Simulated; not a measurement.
# Magnetic state of CePRuO from several starts, part 2 of 4

Aim: find out whether CePRuO carries moments, and which collinear order costs least.

Plane-wave spin-polarised DFT; first run at PBE with U = 6 eV on Ce f; each input names its own settings.

So far, largest site moment (μB): step 2 (order 1, typed as ferro ++) 0.920.

In doubt: a part-filled 4f shell, where there is one, can sit in one of many states, so energies may not be the lowest and differences between runs may mislead.

## Step 3: Start 2: antiferro q=(0,0,1/2) +−−+

Level of this step: PBE with U = 6 eV on Ce f; plane-wave spin-polarised DFT, collinear, default PAW files, self-consistent single point.

Wavevectors q are in fractions of the reciprocal vectors of the first cell as typed.

Opposed moments come next; the k mesh has the same density, so that energies compare.

The shells start from the occupation matrices of the lowest run so far, in the hope that the orders share one orbital state.

This order needs a doubled cell of 16 atoms.

The input, input.yaml:

```yaml
crystal:
  lattice:
    - [4.020868, 0.0, 0.0]
    - [0.0, 4.020868, 0.0]
    - [0.0, 0.0, 16.038424]
  atoms:
    - { symbol: Ce, position: [0.0, 0.5, 0.4245315], spin: 1.0 }
    - { symbol: Ce, position: [0.0, 0.5, 0.9245315], spin: -1.0 }
    - { symbol: Ce, position: [0.5, 0.0, 0.0754685], spin: -1.0 }
    - { symbol: Ce, position: [0.5, 0.0, 0.5754685], spin: 1.0 }
    - { symbol: P, position: [0.5, 0.0, 0.323525] }
    - { symbol: P, position: [0.5, 0.0, 0.823525] }
    - { symbol: P, position: [0.0, 0.5, 0.176475] }
    - { symbol: P, position: [0.0, 0.5, 0.676475] }
    - { symbol: Ru, position: [0.0, 0.0, 0.25] }
    - { symbol: Ru, position: [0.0, 0.0, 0.75] }
    - { symbol: Ru, position: [0.5, 0.5, 0.25] }
    - { symbol: Ru, position: [0.5, 0.5, 0.75] }
    - { symbol: O, position: [0.5, 0.5, 0.0] }
    - { symbol: O, position: [0.5, 0.5, 0.5] }
    - { symbol: O, position: [0.0, 0.0, 0.0] }
    - { symbol: O, position: [0.0, 0.0, 0.5] }
magnetization:
  spin_polarized: true
kpoints:
  mp_grid: { grid: [8, 8, 2] }
hamiltonian:
  xc: pbe
  hubbard:
    occupation_matrices:
      a0_more:
        matrix:
          - [0.009, 0.0, 0.0, -0.0003, 0.0, 0.0, 0.0]
          - [0.0, 0.0084, 0.0, 0.0, 0.0, -0.0003, 0.0]
          - [0.0, 0.0, 0.6343, 0.0, 0.0, 0.0, -0.4699]
          - [-0.0003, 0.0, 0.0, 0.021, 0.0, 0.0, 0.0]
          - [0.0, 0.0, 0.0, 0.0, 0.0086, 0.0, 0.0]
          - [0.0, -0.0003, 0.0, 0.0, 0.0, 0.011, 0.0]
          - [0.0, 0.0, -0.4699, 0.0, 0.0, 0.0, 0.3656]
      a0_less:
        matrix:
          - [0.0084, 0.0, 0.0, 0.0001, 0.0, 0.0, 0.0]
          - [0.0, 0.0076, 0.0, 0.0, 0.0, -0.0007, 0.0]
          - [0.0, 0.0, 0.0072, 0.0, 0.0, 0.0, 0.001]
          - [0.0001, 0.0, 0.0, 0.0189, 0.0, 0.0, 0.0]
          - [0.0, 0.0, 0.0, 0.0, 0.0082, 0.0, 0.0]
          - [0.0, -0.0007, 0.0, 0.0, 0.0, 0.0103, 0.0]
          - [0.0, 0.0, 0.001, 0.0, 0.0, 0.0, 0.0099]
      a1_more:
        matrix:
          - [0.009, 0.0, 0.0, -0.0003, 0.0, 0.0, 0.0]
          - [0.0, 0.0084, 0.0, 0.0, 0.0, -0.0003, 0.0]
          - [0.0, 0.0, 0.6343, 0.0, 0.0, 0.0, -0.4699]
          - [-0.0003, 0.0, 0.0, 0.021, 0.0, 0.0, 0.0]
          - [0.0, 0.0, 0.0, 0.0, 0.0086, 0.0, 0.0]
          - [0.0, -0.0003, 0.0, 0.0, 0.0, 0.011, 0.0]
          - [0.0, 0.0, -0.4699, 0.0, 0.0, 0.0, 0.3656]
      a1_less:
        matrix:
          - [0.0084, 0.0, 0.0, 0.0001, 0.0, 0.0, 0.0]
          - [0.0, 0.0076, 0.0, 0.0, 0.0, -0.0007, 0.0]
          - [0.0, 0.0, 0.0072, 0.0, 0.0, 0.0, 0.001]
          - [0.0001, 0.0, 0.0, 0.0189, 0.0, 0.0, 0.0]
          - [0.0, 0.0, 0.0, 0.0, 0.0082, 0.0, 0.0]
          - [0.0, -0.0007, 0.0, 0.0, 0.0, 0.0103, 0.0]
          - [0.0, 0.0, 0.001, 0.0, 0.0, 0.0, 0.0099]
    sites:
      - { site: 0, l: f, u_eff: 6.0, starting_ns: [{ spin: up, occupation_matrix: a0_more }, { spin: down, occupation_matrix: a0_less }] }
      - { site: 1, l: f, u_eff: 6.0, starting_ns: [{ spin: up, occupation_matrix: a0_less }, { spin: down, occupation_matrix: a0_more }] }
      - { site: 2, l: f, u_eff: 6.0, starting_ns: [{ spin: up, occupation_matrix: a1_less }, { spin: down, occupation_matrix: a1_more }] }
      - { site: 3, l: f, u_eff: 6.0, starting_ns: [{ spin: up, occupation_matrix: a1_more }, { spin: down, occupation_matrix: a1_less }] }
scf:
  occupations: { method: fermi_dirac, width: 0.05 }
  lower_state_search: "off"
checkpoint:
  write: ground.run
  compress: false
  write_wavefunctions: false
  write_every: 100000
```

Run with:

```sh
dft run input.yaml --threads 4 --pin off --max-ram 8192MiB --backend cpu --events-out ev --progress --plain --runs-dir out
```

Numbers of over 12 decimals in the logs are rounded to 6 here.

Output:

```text
Warning: crystal.symmetry: narrowed to the stabiliser of the occupation matrices — unitary ops 16 → 8, anti-unitary 16 → 8; lowered by the specified shells (site 0, l: f), (site 1, l: f), (site 2, l: f), (site 3, l: f); largest admitted image defect 3.3e-16, smallest excluded 6.3e-1 — at a splitting's scale: the group the occupation matrices' own texture admits
[...]
band count auto-derived: 114, from the close of a first SCF at 96 (N_el = 156.0; filled up to band 78; 96 by the electrons, moments and atoms)
[...]
Crystal: 16 atoms, lattice volume = 259.299 Å³
Basis set: ecut = 420 eV, 5109 PW (Γ)
Bands: 96, of which v1, the nominal top of the filled ones, is band 78 counted from 1 (77 counted from 0)
Symmetry: 8 space group operations
k-points: 50 of 128
[...]
Starting moments: Σ|m| = 4 μB on 4 of 16 sites
[...]
SCF iter   1: F=—  HF=-55134.405853 eV  |F-HF|=—  |Δ(HF+E_count)|=         —  Δρ=7.91e-2 (↑7.91e-2 ↓7.91e-2)  dr2=5.61e1  dr2_m=1.22e0  M=0.000 μB ∫|m|=1.546 μB  β_m=0.30  ethr=3.10e-3  ⟨swp⟩=8.8  Hψ=22193  notcnv=0  defer=80
[...]
SCF iter   6: F=—  HF=-55127.851154 eV  |F-HF|=—  |Δ(HF+E_count)|=   2.61e-2  Δρ=4.41e-3 (↑4.41e-3 ↓4.41e-3)  dr2=3.30e-1  dr2_m=5.13e-4  M=0.000 μB ∫|m|=4.294 μB  β_m=0.30  ethr=4.59e-4  ⟨swp⟩=2.7  Hψ=5515  notcnv=0  defer=516
[...]
spin-set hold released at iteration 6 (site moments contracting): the magnetisation degrees of freedom join the quasi-Newton model from the next iteration; the mixer history was flushed
SCF iter   7: F=—  HF=-55127.871514 eV  |F-HF|=—  |Δ(HF+E_count)|=   2.04e-2  Δρ=3.31e-3 (↑3.31e-3 ↓3.31e-3)  dr2=2.75e-1  dr2_m=1.75e-4  M=0.000 μB ∫|m|=4.292 μB  β_m=0.65  ethr=2.12e-4  ⟨swp⟩=1.6  Hψ=4387  notcnv=0  defer=517
[...]
SCF iter  17: F=-55127.849411 eV  HF=-55127.849411 eV  |F-HF|=1.60e-8  |Δ(HF+E_count)|=   9.84e-7  Δρ=1.63e-6 (↑1.63e-6 ↓1.63e-6)  dr2=3.65e-8  dr2_m=9.78e-10  M=0.000 μB ∫|m|=4.289 μB  ethr=4.29e-11  ⟨swp⟩=7.8  Hψ=18021  notcnv=0
SCF 1, on 96 bands, converged in 17 iterations: F = -55127.849411 eV; the run's SCF on all bands comes behind
[...]
The result of the SCF on 96 bands, without forces or a stress, told ahead of the SCF on all bands, whose result is the run's:
SCF converged after 17 iterations
Magnetization: 0.0000 μB (78.0000 up, 78.0000 down)
Absolute magnetization: 4.2162 μB (∫|ρ↑−ρ↓|, with the PAW one-centre terms)
[...]
Per-site moments (μB) at R_I (Å): [(0.919588, 0.968005), (-0.919588, 0.968005), (-0.919588, 0.968005), (0.919588, 0.968005), (-0.00398172, 0.961436), (0.00398172, 0.961436), (0.00398172, 0.961436), (-0.00398172, 0.961436), (-0.00671978, 0.961436), (0.00671978, 0.961436), (0.00671978, 0.961436), (-0.00671978, 0.961436), (0.010657, 0.968005), (-0.010657, 0.968005), (0.010657, 0.968005), (-0.010657, 0.968005)]
Free energy (F): -55127.849411 eV
[...]
Internal energy: -55127.805847 eV  (E = F + TS)
E sigma→0 (E₀):  -55127.827629 eV
Entropy (-TS):   -0.043564 eV (-2.723 meV/atom)
Fermi energy:    14.386478 eV
[...]
--- Specified on-site occupations, and those of the state reported ---
  electrons in the specified blocks: 4.5136 specified, 4.5136 found
  site 2 (l=f) ↓: largest change of an orbital's occupation 0.0008; electrons 1.0579 specified, 1.0578 found; spectral distance 0.0001
[...]
site 3 (l=f) ↑: largest change of an orbital's occupation 0.0008; electrons 1.0579 specified, 1.0578 found; spectral distance 0.0001
[...]
--- Band table (eV; the first three rows and the last of 100) ---
  k-point 0 ↑: bands = [... 74 lower, 14.6976, 14.7062, 14.7303, 14.8067, 15.7303, 15.9613, 15.9693, 15.9693, ... 14 higher]
  k-point 1 ↑: bands = [... 74 lower, 14.7011, 14.7012, 14.7357, 14.8008, 15.8391, 15.8414, 15.9693, 15.9693, ... 14 higher]
  k-point 2 ↑: bands = [... 74 lower, 14.3681, 14.4274, 14.4326, 14.4430, 16.0336, 16.0683, 16.1129, 16.2814, ... 14 higher]
  k-point 49 ↓: bands = [... 74 lower, 13.5675, 13.5675, 13.5955, 13.5955, 13.7135, 13.7135, 13.7157, 13.7157, ... 14 higher]
Bands: 114, of which v1, the nominal top of the filled ones, is band 78 counted from 1 (77 counted from 0)
[...]
Starting moments: Σ|m| = 4 μB on 4 of 16 sites; this step starts from the density that it was given
iter 1 solved again at ethr=1.87e-7 eV; its pass at ethr=3.10e-3 eV (dr2=2.91e-4 eV) is discarded
SCF iter   1: F=—  HF=-55127.849411 eV  |F-HF|=—  |Δ(HF+E_count)|=         —  Δρ=1.62e-6 (↑1.62e-6 ↓1.62e-6)  dr2=3.41e-8  dr2_m=1.05e-9  M=0.000 μB ∫|m|=4.289 μB  β_m=0.30  ethr=1.87e-7  ⟨swp⟩=4.2  Hψ=43135  notcnv=0
eigensolver tolerance schedule: the retry pair's looser diagonalisation over-reported the residual by 8523.16 of it (diagonalisation noise at 1.05 of the residual, at the tolerance the schedule requests for it); recorded, not acted on — ethr = c·dr2/N_el stays at c = 1.0e-1
[...]
SCF iter   2: F=-55127.849411 eV  HF=-55127.849411 eV  |F-HF|=8.29e-10  |Δ(HF+E_count)|=   7.96e-8  Δρ=1.19e-6 (↑1.19e-6 ↓1.19e-6)  dr2=1.64e-8  dr2_m=7.32e-10  M=0.000 μB ∫|m|=4.289 μB  ethr=2.19e-11  ⟨swp⟩=11.0  Hψ=27798  notcnv=0
SCF 2 converged in 2 iterations: F = -55127.849411 eV  dr2 = 1.64e-8
SCF converged after 19 iterations (17 of them on 96 bands)
Magnetization: 0.0000 μB (78.0000 up, 78.0000 down)
Absolute magnetization: 4.2162 μB (∫|ρ↑−ρ↓|, with the PAW one-centre terms)
[...]
Per-site moments (μB) at R_I (Å): [(0.919587, 0.968005), (-0.919587, 0.968005), (-0.919587, 0.968005), (0.919587, 0.968005), (-0.00398174, 0.961436), (0.00398174, 0.961436), (0.00398174, 0.961436), (-0.00398174, 0.961436), (-0.00671989, 0.961436), (0.00671989, 0.961436), (0.00671989, 0.961436), (-0.00671989, 0.961436), (0.010657, 0.968005), (-0.010657, 0.968005), (0.010657, 0.968005), (-0.010657, 0.968005)]
Free energy (F): -55127.849411 eV
[...]
Internal energy: -55127.805847 eV  (E = F + TS)
E sigma→0 (E₀):  -55127.827629 eV
Entropy (-TS):   -0.043564 eV (-2.723 meV/atom)
Fermi energy:    14.386486 eV
[...]
--- Specified on-site occupations, and those of the state reported ---
  electrons in the specified blocks: 4.5136 specified, 4.5136 found
[...]
--- Band table (eV; the first three rows and the last of 100) ---
  k-point 0 ↑: bands = [... 74 lower, 14.6976, 14.7062, 14.7303, 14.8068, 15.7303, 15.9613, 15.9693, 15.9693, ... 32 higher]
  k-point 1 ↑: bands = [... 74 lower, 14.7011, 14.7012, 14.7357, 14.8008, 15.8391, 15.8414, 15.9693, 15.9693, ... 32 higher]
  k-point 2 ↑: bands = [... 74 lower, 14.3681, 14.4274, 14.4327, 14.4430, 16.0337, 16.0683, 16.1129, 16.2814, ... 32 higher]
  k-point 49 ↓: bands = [... 74 lower, 13.5675, 13.5675, 13.5955, 13.5955, 13.7136, 13.7136, 13.7157, 13.7157, ... 32 higher]
Occupation matrices written to <dir>
```

Run time: 89 s. Hardware: 4 threads of Arm Neoverse V1, shared host; peak memory 2.7 GiB.

Site moment by atom:

| atom | site moment (μB) |
| --- | --- |
| Ce1 | 0.920 |
| Ce2 | -0.920 |
| Ce3 | -0.920 |
| Ce4 | 0.920 |
| P5 | -0.004 |
| P6 | 0.004 |
| P7 | 0.004 |
| P8 | -0.004 |
| Ru9 | -0.007 |
| Ru10 | 0.007 |
| Ru11 | 0.007 |
| Ru12 | -0.007 |
| O13 | 0.011 |
| O14 | -0.011 |
| O15 | 0.011 |
| O16 | -0.011 |

The run ends antiferromagnetic, with moments up to 0.920 μB.

## Step 4: Order 3, typed as antiferro q=(0,1/2,0) +−+−

The density is converged from the given moments; the state reached depends on that start.

The shells start from the occupation matrices of the lowest run so far, in the hope that the orders share one orbital state.

The cell is doubled to 16 atoms to hold this order.

This run holds the same structure in another cell (b 4.021 → 8.042 Å, c 16.038 → 8.019 Å).

input.yaml: that of step 3 with these lines changed.

```diff
@@ -3,21 +3,21 @@
     - [4.020868, 0.0, 0.0]
-    - [0.0, 4.020868, 0.0]
-    - [0.0, 0.0, 16.038424]
+    - [0.0, 8.041736, 0.0]
+    - [0.0, 0.0, 8.019212]
   atoms:
-    - { symbol: Ce, position: [0.0, 0.5, 0.4245315], spin: 1.0 }
-    - { symbol: Ce, position: [0.0, 0.5, 0.9245315], spin: -1.0 }
-    - { symbol: Ce, position: [0.5, 0.0, 0.0754685], spin: -1.0 }
-    - { symbol: Ce, position: [0.5, 0.0, 0.5754685], spin: 1.0 }
-    - { symbol: P, position: [0.5, 0.0, 0.323525] }
-    - { symbol: P, position: [0.5, 0.0, 0.823525] }
-    - { symbol: P, position: [0.0, 0.5, 0.176475] }
-    - { symbol: P, position: [0.0, 0.5, 0.676475] }
-    - { symbol: Ru, position: [0.0, 0.0, 0.25] }
-    - { symbol: Ru, position: [0.0, 0.0, 0.75] }
-    - { symbol: Ru, position: [0.5, 0.5, 0.25] }
-    - { symbol: Ru, position: [0.5, 0.5, 0.75] }
-    - { symbol: O, position: [0.5, 0.5, 0.0] }
-    - { symbol: O, position: [0.5, 0.5, 0.5] }
+    - { symbol: Ce, position: [0.0, 0.25, 0.849063], spin: 1.0 }
+    - { symbol: Ce, position: [0.0, 0.75, 0.849063], spin: -1.0 }
+    - { symbol: Ce, position: [0.5, 0.0, 0.150937], spin: 1.0 }
+    - { symbol: Ce, position: [0.5, 0.5, 0.150937], spin: -1.0 }
+    - { symbol: P, position: [0.5, 0.0, 0.64705] }
+    - { symbol: P, position: [0.5, 0.5, 0.64705] }
+    - { symbol: P, position: [0.0, 0.25, 0.35295] }
+    - { symbol: P, position: [0.0, 0.75, 0.35295] }
+    - { symbol: Ru, position: [0.0, 0.0, 0.5] }
+    - { symbol: Ru, position: [0.0, 0.5, 0.5] }
+    - { symbol: Ru, position: [0.5, 0.25, 0.5] }
+    - { symbol: Ru, position: [0.5, 0.75, 0.5] }
+    - { symbol: O, position: [0.5, 0.25, 0.0] }
+    - { symbol: O, position: [0.5, 0.75, 0.0] }
     - { symbol: O, position: [0.0, 0.0, 0.0] }
-    - { symbol: O, position: [0.0, 0.0, 0.5] }
+    - { symbol: O, position: [0.0, 0.5, 0.0] }
 magnetization:
@@ -25,3 +25,3 @@
 kpoints:
-  mp_grid: { grid: [8, 8, 2] }
+  mp_grid: { grid: [8, 4, 4] }
 hamiltonian:
@@ -69,4 +69,4 @@
       - { site: 1, l: f, u_eff: 6.0, starting_ns: [{ spin: up, occupation_matrix: a0_less }, { spin: down, occupation_matrix: a0_more }] }
-      - { site: 2, l: f, u_eff: 6.0, starting_ns: [{ spin: up, occupation_matrix: a1_less }, { spin: down, occupation_matrix: a1_more }] }
-      - { site: 3, l: f, u_eff: 6.0, starting_ns: [{ spin: up, occupation_matrix: a1_more }, { spin: down, occupation_matrix: a1_less }] }
+      - { site: 2, l: f, u_eff: 6.0, starting_ns: [{ spin: up, occupation_matrix: a1_more }, { spin: down, occupation_matrix: a1_less }] }
+      - { site: 3, l: f, u_eff: 6.0, starting_ns: [{ spin: up, occupation_matrix: a1_less }, { spin: down, occupation_matrix: a1_more }] }
 scf:
```

Output:

```text
[...]
Crystal: 16 atoms, lattice volume = 259.299 Å³
Basis set: ecut = 420 eV, 5037 PW (Γ)
Bands: 96, of which v1, the nominal top of the filled ones, is band 78 counted from 1 (77 counted from 0)
Symmetry: 4 space group operations
[...]
k-points: 50 of 128
[...]
Starting moments: Σ|m| = 4 μB on 4 of 16 sites
[...]
k-point 1 ↑: bands = [... 74 lower, 14.2662, 14.3849, 14.7010, 14.7628, 15.8398, 15.9691, 16.3406, 16.3413, ... 32 higher]
  k-point 2 ↑: bands = [... 74 lower, 14.2615, 14.4523, 14.7060, 14.7958, 15.7296, 15.9691, 16.4713, 16.4722, ... 32 higher]
  k-point 49 ↓: bands = [... 74 lower, 13.3013, 13.3013, 13.3047, 13.3047, 14.8711, 14.8711, 14.8777, 14.8777, ... 32 higher]
Occupation matrices written to <dir>
[key lines of the parts left out:]
SCF converged after 19 iterations (17 of them on 96 bands)
Magnetization: 0.0000 μB (78.0000 up, 78.0000 down)
Free energy (F): -55127.849308 eV
Fermi energy:    14.386004 eV
```

The job ended after 84 s (4 threads; peak memory 2.7 GiB; 5.6 min of CPU time).

Site moment by atom:

| atom | site moment (μB) |
| --- | --- |
| Ce1 | 0.919 |
| Ce2 | -0.919 |
| Ce3 | 0.919 |
| Ce4 | -0.919 |
| P5 | -0.001 |
| P6 | 0.001 |
| P7 | -0.001 |
| P8 | 0.001 |
| Ru9 | 0.002 |
| Ru10 | -0.002 |
| Ru11 | 0.002 |
| Ru12 | -0.002 |
| O13 | -0.002 |
| O14 | 0.002 |
| O15 | -0.002 |
| O16 | 0.002 |

The run ends antiferromagnetic, with moments up to 0.919 μB.

## Step 5: Order 4, typed as antiferro q=(0,0,1/2) +−+−

To compare like with like, the orbital state of the lowest run so far is carried over.

This order needs a doubled cell of 16 atoms.

input.yaml, the sections that differ from step 4:

```yaml
crystal:
  lattice:
    - [4.020868, 0.0, 0.0]
    - [0.0, 4.020868, 0.0]
    - [0.0, 0.0, 16.038424]
  atoms:
    - { symbol: Ce, position: [0.0, 0.5, 0.4245315], spin: 1.0 }
    - { symbol: Ce, position: [0.0, 0.5, 0.9245315], spin: -1.0 }
    - { symbol: Ce, position: [0.5, 0.0, 0.0754685], spin: 1.0 }
    - { symbol: Ce, position: [0.5, 0.0, 0.5754685], spin: -1.0 }
    - { symbol: P, position: [0.5, 0.0, 0.323525] }
    - { symbol: P, position: [0.5, 0.0, 0.823525] }
    - { symbol: P, position: [0.0, 0.5, 0.176475] }
    - { symbol: P, position: [0.0, 0.5, 0.676475] }
    - { symbol: Ru, position: [0.0, 0.0, 0.25] }
    - { symbol: Ru, position: [0.0, 0.0, 0.75] }
    - { symbol: Ru, position: [0.5, 0.5, 0.25] }
    - { symbol: Ru, position: [0.5, 0.5, 0.75] }
    - { symbol: O, position: [0.5, 0.5, 0.0] }
    - { symbol: O, position: [0.5, 0.5, 0.5] }
    - { symbol: O, position: [0.0, 0.0, 0.0] }
    - { symbol: O, position: [0.0, 0.0, 0.5] }
kpoints:
  mp_grid: { grid: [8, 8, 2] }
# magnetization, hamiltonian, scf, checkpoint: as in step 4
```

Output:

```text
[...]
Crystal: 16 atoms, lattice volume = 259.299 Å³
Basis set: ecut = 420 eV, 5109 PW (Γ)
Bands: 96, of which v1, the nominal top of the filled ones, is band 78 counted from 1 (77 counted from 0)
Symmetry: 8 space group operations
k-points: 50 of 128
[...]
Starting moments: Σ|m| = 4 μB on 4 of 16 sites
[...]
k-point 1 ↑: bands = [... 74 lower, 14.6963, 14.7061, 14.7271, 14.8034, 15.8154, 15.8653, 15.9668, 15.9727, ... 32 higher]
  k-point 2 ↑: bands = [... 74 lower, 14.3390, 14.4262, 14.4340, 14.4490, 16.0339, 16.0687, 16.1126, 16.2875, ... 32 higher]
  k-point 49 ↓: bands = [... 74 lower, 13.5729, 13.5729, 13.5907, 13.5907, 13.7114, 13.7114, 13.7182, 13.7182, ... 32 higher]
Occupation matrices written to <dir>
[key lines of the parts left out:]
SCF converged after 19 iterations (17 of them on 96 bands)
Magnetization: 0.0000 μB (78.0000 up, 78.0000 down)
Free energy (F): -55127.848587 eV
Fermi energy:    14.386747 eV
```

Elapsed: 87 s, on 4 threads; peak memory 2.7 GiB; 5.8 min of CPU time.

The run ends antiferromagnetic, with moments up to 0.920 μB, 0.0517 meV an atom above the first run in free energy.

(Part 2 of 4 ends here.)

[Logs and program files are shortened in this print: banners, set-up blocks, solver, clock and traceback lines can be left out without a mark of their own.]

[Logs are printed without paths, hosts, clocks, repeated set-up lines and the standing remarks that a program may print on its own settings, such as how far it seeks lower states.]

[Hosts, paths, dates, database ids (printed as entryN), source tags and the programs' standing remarks are cut or masked in the printed files.]

[Where a cell is said to come from a database of computed structures, the database is the Materials Project.]
